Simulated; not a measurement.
# Effective band structure of Li3BrO with Cl on a Br site, part 2 of 3

Aim: the bands of Li3BrO with Cl on a Br site unfolded onto the small cell's zone, to see what the defect does to them.

DFT, PBE, plane-wave PAW, default files, scalar-relativistic.

So far. Step 2 (The host crystal): At -2.3 GPa the cell is away from the equilibrium volume of this level: left free, it would shrink.

## Step 4: Unfolding onto the small cell

The supercell folds the bands of 4 small cells together. Projecting each state on the small cell's wave vectors undoes that and gives the initial-state part of what angle-resolved photoemission maps, without matrix elements.

input.yaml reads:

```yaml
crystal:
  lattice:
    - [4.056, -4.056, -4.056]
    - [-4.056, 4.056, -4.056]
    - [4.056, 4.056, 4.056]
  atoms:
    - { symbol: Br, position: [0.4999998956, 0.4999998956, 0.4999999092] }
    - { symbol: Cl, position: [3.396e-07, 3.396e-07, 0.5000003396], spin: 0.3 }
    - { symbol: Br, position: [-9.08e-08, 0.4999998956, -1.044e-07] }
    - { symbol: Br, position: [0.4999998956, -9.08e-08, -1.044e-07] }
    - { symbol: O, position: [0.5000000326, 0.5000000326, 3.26e-08] }
    - { symbol: O, position: [2.8e-09, 2.8e-09, 1.14e-08] }
    - { symbol: O, position: [2.8e-09, 0.5000000114, 0.5000000028] }
    - { symbol: O, position: [0.5000000114, 2.8e-09, 0.5000000028] }
    - { symbol: Li, position: [0.2488524938, 0.2488524938, -0.0022949052] }
    - { symbol: Li, position: [0.7511475013, 0.7511475013, 0.0022948784], spin: 0.3 }
    - { symbol: Li, position: [0.75114744, 0.2488525503, 0.499999983], spin: 0.3 }
    - { symbol: Li, position: [0.2488525503, 0.75114744, 0.499999983], spin: 0.3 }
    - { symbol: Li, position: [0.5022948784, 0.7511475013, 0.2511475013], spin: 0.3 }
    - { symbol: Li, position: [-1.7e-08, 0.2488525503, 0.25114744], spin: 0.3 }
    - { symbol: Li, position: [-1.7e-08, 0.75114744, 0.7488525503], spin: 0.3 }
    - { symbol: Li, position: [0.4977050948, 0.2488524938, 0.7488524938] }
    - { symbol: Li, position: [0.7511475013, 0.5022948784, 0.2511475013], spin: 0.3 }
    - { symbol: Li, position: [0.2488525503, -1.7e-08, 0.25114744], spin: 0.3 }
    - { symbol: Li, position: [0.2488524938, 0.4977050948, 0.7488524938] }
    - { symbol: Li, position: [0.75114744, -1.7e-08, 0.7488525503], spin: 0.3 }
magnetization:
  spin_polarized: true
kpoints:
  mp_grid: { grid: [4, 4, 4] }
scf:
  occupations: { method: fermi_dirac, width: 0.02 }
  n_extra_bands: 16
hamiltonian:
  xc: pbe
  pseudopotentials: { kind: paw }
output:
  forces: true
  stress: true
  dos:
    projected:
      site_lists:
        Br1: [0, 2, 3]
        Cl2: [1]
        O5: [4, 5, 6, 7]
        Li9: [8, 9, 10, 11, 12, 13, 14, 15, 16, 17, 18, 19]
    de: 0.05
    e_range: [-30, 12]
    method: { smearing: { sigma: 0.1, scheme: gaussian } }
  eigenstates:
    kpoints:
      - [0.0, 0.0, 0.0]
      - [-0.08333333, 0.08333333, 0.08333333]
      - [-0.16666667, 0.16666667, 0.16666667]
      - [-0.25, 0.25, 0.25]
      - [-0.33333333, 0.33333333, 0.33333333]
      - [-0.41666667, 0.41666667, 0.41666667]
      # [... 32 more points ...]
      - [-0.16666667, -0.16666667, 0.16666667]
      - [-0.08333333, -0.08333333, 0.08333333]
    e_range: [-7.0, 6.0]
    unfold: { supercell_matrix: [[1, -1, -1], [-1, 1, -1], [1, 1, 1]] }
```

Run with:

```
> dft run input.yaml --threads 2 --pin off --max-ram 6144MiB --backend cpu --events-out ev --progress --plain --runs-dir out
```

Numbers of over 12 decimals in the logs are rounded to 6 here.

The program printed:

```text
[...]
Crystal: 20 atoms, lattice volume = 266.903 Å³
Basis set: ecut = 420 eV, 5233 PW (Γ), exchange–correlation on 96×96×96 points (8 copies of the dense FFT grid, shifted against one another)
Bands: 60, of which v1, the nominal top of the filled ones, is band 44 counted from 1 (43 counted from 0)
Symmetry: 6 space group operations
[...]
k-points: 13 of 64 (time reversal used)
[...]
Starting moments: Σ|m| = 3 μB on 10 of 20 sites
[...]
SCF iter   1: F=—  HF=-14183.709738 eV  |F-HF|=—  |Δ(HF+E_count)|=         —  Δρ=4.38e-2 (↑2.80e-2 ↓4.38e-2)  dr2=1.55e1  dr2_m=1.56e0  M=0.000 μB ∫|m|=0.198 μB  β_m=0.30  ethr=3.10e-3  ⟨swp⟩=12.4  Hψ=8979  notcnv=0  defer=29
[...]
SCF iter  13: F=-14179.483766 eV  HF=-14179.483766 eV  |F-HF|=7.89e-10  |Δ(HF+E_count)|=   8.65e-9  Δρ=4.03e-7 (↑4.03e-7 ↓3.95e-7)  dr2=1.63e-9  dr2_m=1.74e-11  M=0.000 μB ∫|m|=0.000 μB  ethr=1.26e-11  ⟨swp⟩=3.0  Hψ=3377  notcnv=0
SCF 1 converged in 13 iterations: F = -14179.483766 eV  dr2 = 1.63e-9
[...]
NSCF: frozen V_eff on 40 k-points
SCF converged after 13 iterations
Magnetization: 0.0000 μB (44.0000 up, 44.0000 down)
Absolute magnetization: 0.0000 μB (∫|ρ↑−ρ↓|, with the PAW one-centre terms)
[...]
Per-site moments (μB) at R_I (Å): [(6.891724251173684e-7, 1.183073), (-5.056182098071497e-7, 1.177630), (6.89172425161613e-7, 1.183073), (6.891724250948848e-7, 1.183073), (1.047202475493751e-7, 0.836568), (-2.2531994887745507e-8, 0.836567), (-2.253199489293016e-8, 0.836567), (-2.2531994875268656e-8, 0.836567), (3.877018664587692e-8, 0.836567), (-3.9128192885804424e-8, 0.836567), (-8.007356340750445e-9, 0.836568), (-8 [...]
Free energy (F): -14179.483766 eV
[...]
Internal energy: -14179.483766 eV  (E = F + TS)
E sigma→0 (E₀):  -14179.483766 eV
Fermi energy:    5.032671 eV
[...]
--- Forces (eV/Å), atoms counted from 1 ---
  atom   1  Br     0.00000080     0.00000080    -0.00000191
  atom   2  Cl    -0.00000201    -0.00000201     0.00000201
  atom   3  Br     0.00000080     0.00000191    -0.00000080
  atom   4  Br     0.00000191     0.00000080    -0.00000080
  atom   5  O      0.00000159     0.00000159    -0.00000159
  atom   6  O     -0.00000027    -0.00000027     0.00000218
  atom   7  O     -0.00000218    -0.00000027     0.00000027
  atom   8  O     -0.00000027    -0.00000218     0.00000027
  atom   9  Li     0.00094438     0.00094438    -0.00001156
  atom  10  Li    -0.00094499    -0.00094499     0.00001176
  atom  11  Li    -0.00094431     0.00094501     0.00000010
  atom  12  Li     0.00094501    -0.00094431     0.00000010
  atom  13  Li    -0.00094499    -0.00001176     0.00094499
  atom  14  Li    -0.00094431    -0.00000010    -0.00094501
  atom  15  Li     0.00094501    -0.00000010     0.00094431
  atom  16  Li     0.00094438     0.00001156    -0.00094438
  atom  17  Li    -0.00001176    -0.00094499     0.00094499
  atom  18  Li    -0.00000010    -0.00094431    -0.00094501
  atom  19  Li     0.00001156     0.00094438    -0.00094438
  atom  20  Li    -0.00000010     0.00094501     0.00094431
  max |Σ_I F_I| component: 1.57e-7 eV/Å
--- Stress (GPa, compression-positive) ---
       -3.021382      -0.000000       0.000000
       -0.000000      -3.021382       0.000000
        0.000000       0.000000      -3.021382
  P = ⅓ Tr σ = -3.0214 GPa (-30.214 kbar)
--- Band table (eV; the first three rows and the last of 26) ---
  k-point 0 ↑: bands = [... 40 lower, 2.9403, 3.0190, 3.0190, 3.0190, 7.0228, 7.3007, 7.4711, 7.4711, ... 12 higher]
  k-point 1 ↑: bands = [... 40 lower, 2.8049, 2.8110, 2.8597, 2.9352, 7.5378, 7.7083, 8.0582, 8.1437, ... 12 higher]
  k-point 2 ↑: bands = [... 40 lower, 2.6158, 2.7721, 2.7937, 2.8089, 8.0431, 8.0746, 9.0828, 9.1485, ... 12 higher]
  k-point 12 ↓: bands = [... 40 lower, 2.0240, 2.2370, 2.2370, 2.2370, 8.6799, 8.8320, 8.8477, 8.8477, ... 12 higher]
```

Wall time 2.1 min (2 threads of Arm Neoverse V1, shared host); peak memory 0.9 GiB; 4.1 min of CPU time.

Numbers from this step:

```
pressure                                       : -3.021 GPa
gap on the k-mesh                              : 4.004 eV
zero of energy                                 : valence-band maximum
share of occupied states in no projected shell : 0.0139 of the occupied states in the window
```

A(k,E), total, spin up over k along the path and E. Zero: valence-band maximum.

Ten even steps from '_' (0.01 eV⁻¹) to '@' (4.05 eV⁻¹), each cell a mean:
```
__________--::++**::::::______::##**--::--::::..____==##****
..::______--::____..::----..==++----::____==----______--____
++==------....::::::__..==**--__::--______..==--==..__::--::
____..==--::__....____________....____________::--..____::::
____::____..::____..--::______::________________________..__
..::________..----::__..::..::__________________________..--
::______________________..::________________________________
____________________________________________________________
____________________________________________________________
____________________________________________________________
____________________________________________________________
____________________________________________________________
____________________________________________________________
....________::****==::..........__..______..::..______..++**
@@@@##::::++**--::++++**@@@@%%##@@@@@@%%%%%%****--==%%%%==::
__..==%%@@++--::::::==--..__..--::..::----::--==%%**--::::::
______..............____________________________..________..
....--****==--::::----::........______________::**--____::::
@@@@++....--________::##@@@@@@##++..______..==++..____::..__
....--------==....==++--......--**@@@@@@@@%%==::--**@@++....
__________..--****--________________......::::::__..::==****
____________________________________________________________
```
Columns: k along the path (Å⁻¹) from 0 to 5.86 (not evenly spaced); rows upwards: E (eV) from -4.69 to 7.49.

A(k,E), total, spin dn over k along the path and E. Zero: valence-band maximum.

Ten even steps from '0' (0.01 eV⁻¹) to '9' (4.05 eV⁻¹), each cell a mean:
```
000003256222000276323221004766
120003200123314533200433000300
543331122201463023000143410232
001432011000000110000002310022
002001200132000200000000000010
120000133201212000000000000013
200000000000120000000000000000
000000000000000000000000000000
000000000000000000000000000000
000000000000000000000000000000
000000000000000000000000000000
000000000000000000000000000000
000000000000000000000000000000
110000266421111101000121000156
997225632556998799988866348842
014895322243101321233234863222
000111111100000000000000100001
113664322332111100000002630022
995113000027999751000145100210
113333411453111369999842369511
000001366300000000111222012466
000000000000000000000000000000
```
Columns: k along the path (Å⁻¹) from 0 to 5.86 (not evenly spaced); rows upwards: E (eV) from -4.69 to 7.49.

Peaks of A(k,E) at the labelled points: for each region the eleven nearest the zero at most, each over 6 % of that point's highest, less those above the energy where the solved bands run out; weight and spread sum the levels within three half widths or 0.3 eV, so near peaks share levels. Peaks of the spectral function:

```
point  weight on  E (eV)  A (1/eV)  weight near the peak  rms spread of levels (eV)
    Γ      total   -2.83     18.52                 5.834                          0
    Γ      total   -0.47     18.19                 5.687                          0
    Γ      total    4.01     5.784                 1.996                      0.083
    Γ      total    6.27     12.66                 3.972                          0
    X      total   -3.49     6.129                 2.025                      0.027
    X      total   -2.33     7.389                 3.968                       0.12
    X      total   -2.11     7.461                 3.968                       0.12
    X      total   -1.03      18.7                     6                      0.017
    X      total    5.83     8.467                 3.994                      0.101
    M      total   -3.83     12.65                 3.984                      0.001
    M      total   -1.99      6.31                  1.95                          0
    M      total   -0.85      6.52                     2                      0.012
    M      total   -0.05     10.89                 3.909                      0.039
    M      total    4.45     4.787                 1.931                      0.079
    M      total    5.83      6.45                 1.998                          0
    M      total    7.21     8.452                 3.993                      0.076
    M      total    7.33     8.462                 3.993                      0.076
    R      total   -3.49     17.52                 5.924                      0.027
    R      total   -0.79     19.09                     6                      0.005
```

Edge weights, by row:

```
state (among the solved points)  E (eV)   k1   k2   k3  weight
                    valence top       0    0  0.5  0.5   0.333
                    valence top       0  0.5  0.5    0   0.333
                    valence top       0  0.5    0  0.5   0.333
              conduction bottom   4.004    0    0    0   0.899
              conduction bottom   4.004  0.5  0.5    0   0.034
              conduction bottom   4.004    0  0.5  0.5   0.034
              conduction bottom   4.004  0.5    0  0.5   0.034
```

The DOS has structure finer than the step of the table below, so its rows give means over 1 eV, whole bins alone (the curve runs from -16.8 to 7.04 eV). Peaks (eV: height): total -14.9: 37.7, -14.4: 29.4, -3.6: 26.8, -0.9: 33.2; O 2p -0.9: 29.6; Br 4p -3.6: 14.9, -2.5: 10.7, -0.3: 2.96; Cl 3p -3.6: 6.83, -3.3: 4.68, -2.7: 3.84, -0.5: 0.906; Li 2s -14.9: 4.68, 5.4: 4.23, 6.2: 4.87, 6.7: 5.79.

* holds the states left over by the projection beside any projected weight of its own. The DOS by E, zero at the valence-band maximum; means over each step; 7 of 9 lines; values in states/eV/cell:

```
E (eV)  total     O 2p    Br 4p    Cl 3p   Li 2s  Li 2p*    Br 4s
   -16      0        0        0        0       0       0        0
   -15   9.23  0.00260   6.9e-4   4.3e-5    1.16       0    0.576
   -14   6.77  0.00347  0.00215   5.3e-4   0.374       0     4.78
   -13      0        0        0        0       0       0        0
   -12      0        0        0        0       0       0        0
   -11      0        0        0        0       0       0        0
   -10      0        0        0        0       0       0        0
    -9      0        0        0        0       0       0        0
    -8      0        0        0        0       0       0        0
    -7      0        0        0        0       0       0        0
    -6      0        0        0        0       0       0        0
    -5      0        0        0        0       0       0        0
    -4   6.28    0.431     3.43     1.60   0.719  0.0524  0.00590
    -3   13.3    0.962     8.20     3.05   0.825   0.159   0.0445
    -2   4.41    0.203     3.47    0.617  0.0549  0.0529  0.00779
    -1   15.5     13.3    0.718    0.255   0.629   0.500   0.0481
     0   8.51     6.82     1.06    0.156   0.325   0.128   0.0147
     1      0        0        0        0       0       0        0
     2      0        0        0        0       0       0        0
     3      0        0        0        0       0       0        0
     4  0.276  0.00644  0.00507  0.00111   0.106   0.105   0.0249
     5   4.67    0.283    0.111   0.0304    1.80    1.97    0.255
     6   6.80    0.175   0.0885   0.0392    2.63    3.63    0.105
```

Sums over each group's atoms; a table of it gives point samples, which can step over narrow peaks. DOS of the group against E, zero at the valence-band maximum; values in states/eV:

```
E (eV)  O5: O 2p  Br1: Br 4p  Cl2: Cl 3p  Li9: Li 2s  Br1: Br 4s  O5: O 2s  Cl2: Cl 3s
   -16         0           0           0           0           0         0           0
   -14    2.8e-4      3.3e-4      1.1e-4      0.0312       0.763    0.0750      0.0288
   -12         0           0           0           0           0         0           0
   -10         0           0           0           0           0         0           0
    -8         0           0           0           0           0         0           0
    -6         0           0           0           0           0         0           0
    -4    0.0828       0.529       0.240       0.132      2.5e-5   0.00295      8.8e-6
    -2    0.0985        2.39       0.357     0.00301      1.7e-4    9.4e-5      3.7e-5
     0      3.30       0.626      0.0333       0.138     0.00361    2.6e-4      5.2e-4
     2         0           0           0           0           0         0           0
     4         0           0           0      0.0454      0.0135   0.00897     0.00348
     6     0.153      0.0772      0.0332        2.34      0.0844     0.113      0.0118
```

Simulated valence spectra by photon energy, shown to 13 eV, since a deeper line would dwarf them at some energies; the 100 % can be that line's tail at the edge; this run's widths, added to any smearing of the DOS itself: Gaussian 0.1 eV, Lorentzian 0.1 eV plus 0.03 an eV of depth. The intensity by binding energy, zero at the valence-band maximum; values in % of the maximum within 13 eV:

```
binding energy (eV)  21.2 eV  40.8 eV  1486.7 eV  5950 eV
               -1.0    0.940    0.738      0.603    0.587
               -0.5     2.03     1.70       1.08    0.995
                0.0     19.2     17.0       8.48     7.32
                0.5     95.5     88.1       35.0     27.4
                1.0     68.3     69.4       16.0     9.90
                1.5     5.44     3.75       4.05     3.94
                2.0     17.6     3.53       26.5     28.2
                2.5     52.0     9.31       78.4     82.3
                3.0     50.8     9.62       75.9     79.5
                3.5     67.3     12.2       95.6     95.6
                4.0     11.8     2.34       16.6     16.6
                4.5     2.37    0.537       3.39     3.48
                5.0     1.12    0.288       1.65     1.75
                5.5    0.677    0.193       1.05     1.16
                6.0    0.460    0.144      0.774    0.890
                6.5    0.336    0.115      0.630    0.759
                7.0    0.257   0.0962      0.553    0.700
                7.5    0.204   0.0839      0.518    0.686
                8.0    0.166   0.0758      0.510    0.706
                8.5    0.138   0.0709      0.527    0.757
                9.0    0.117   0.0687      0.568    0.843
                9.5   0.0999   0.0691      0.636    0.970
               10.0   0.0866   0.0722      0.739     1.16
               10.5   0.0759   0.0789      0.893     1.42
               11.0   0.0670   0.0905       1.12     1.83
               11.5        -    0.110       1.49     2.46
               12.0        -    0.143       2.09     3.53
               12.5        -    0.203       3.22     5.54
```

Maxima picked by a test of local sharpness, so broad peaks and shoulders can be missing; peaks within 0.45 eV of a curve's cut are left out. Valence peaks, by row:

```
photon energy (eV)  binding energy (eV)  height (% of the maximum within 13 eV)  main shell  its share (%)
              21.2                3.536                                   70.38       Br 4p          65.65
              21.2                3.136                                   54.12       Br 4p          68.75
              21.2                2.636                                   52.46       Br 4p          70.24
              21.2                2.536                                   52.38       Br 4p          73.97
              21.2               0.8363                                     100        O 2p          92.76
              21.2               0.5363                                   97.73        O 2p          85.04
              40.8                14.84                                   9.239        O 2s          86.41
              40.8                3.536                                   12.79       Br 4p          42.27
              40.8                3.136                                   10.33        O 2p          44.16
              40.8                2.686                                   9.881        O 2p           45.2
              40.8               0.8363                                     100        O 2p          98.86
              40.8               0.5863                                   90.63        O 2p          97.95
              1487                14.44                                   113.6       Br 4s          55.74
              1487                3.536                                     100       Br 4p          81.41
              1487                3.136                                   78.37       Br 4p          83.65
              1487                2.486                                   79.24       Br 4p          88.36
              1487               0.4863                                   35.42       Br 4p          56.08
              5950                14.39                                   216.5       Br 4s          76.76
              5950                3.536                                     100       Br 4p           91.1
              5950                3.086                                   81.11       Br 4p          91.88
              5950                2.486                                   83.35       Br 4p             94
              5950               0.4863                                    27.8       Br 4p          79.95
```

(Part 2 of 3 ends here.)

[Logs are printed without paths, hosts, clocks, repeated set-up lines and the standing remarks that a program may print on its own settings, such as how far it seeks lower states.]

[Hosts, paths, dates, database ids (printed as entryN), source tags and the programs' standing remarks are cut or masked in the printed files.]

[Maps of the electrostatic potential energy from the program leave out the sawtooth potential of an applied field or a dipole correction, so their vacuum need not be flat; work functions include it.]
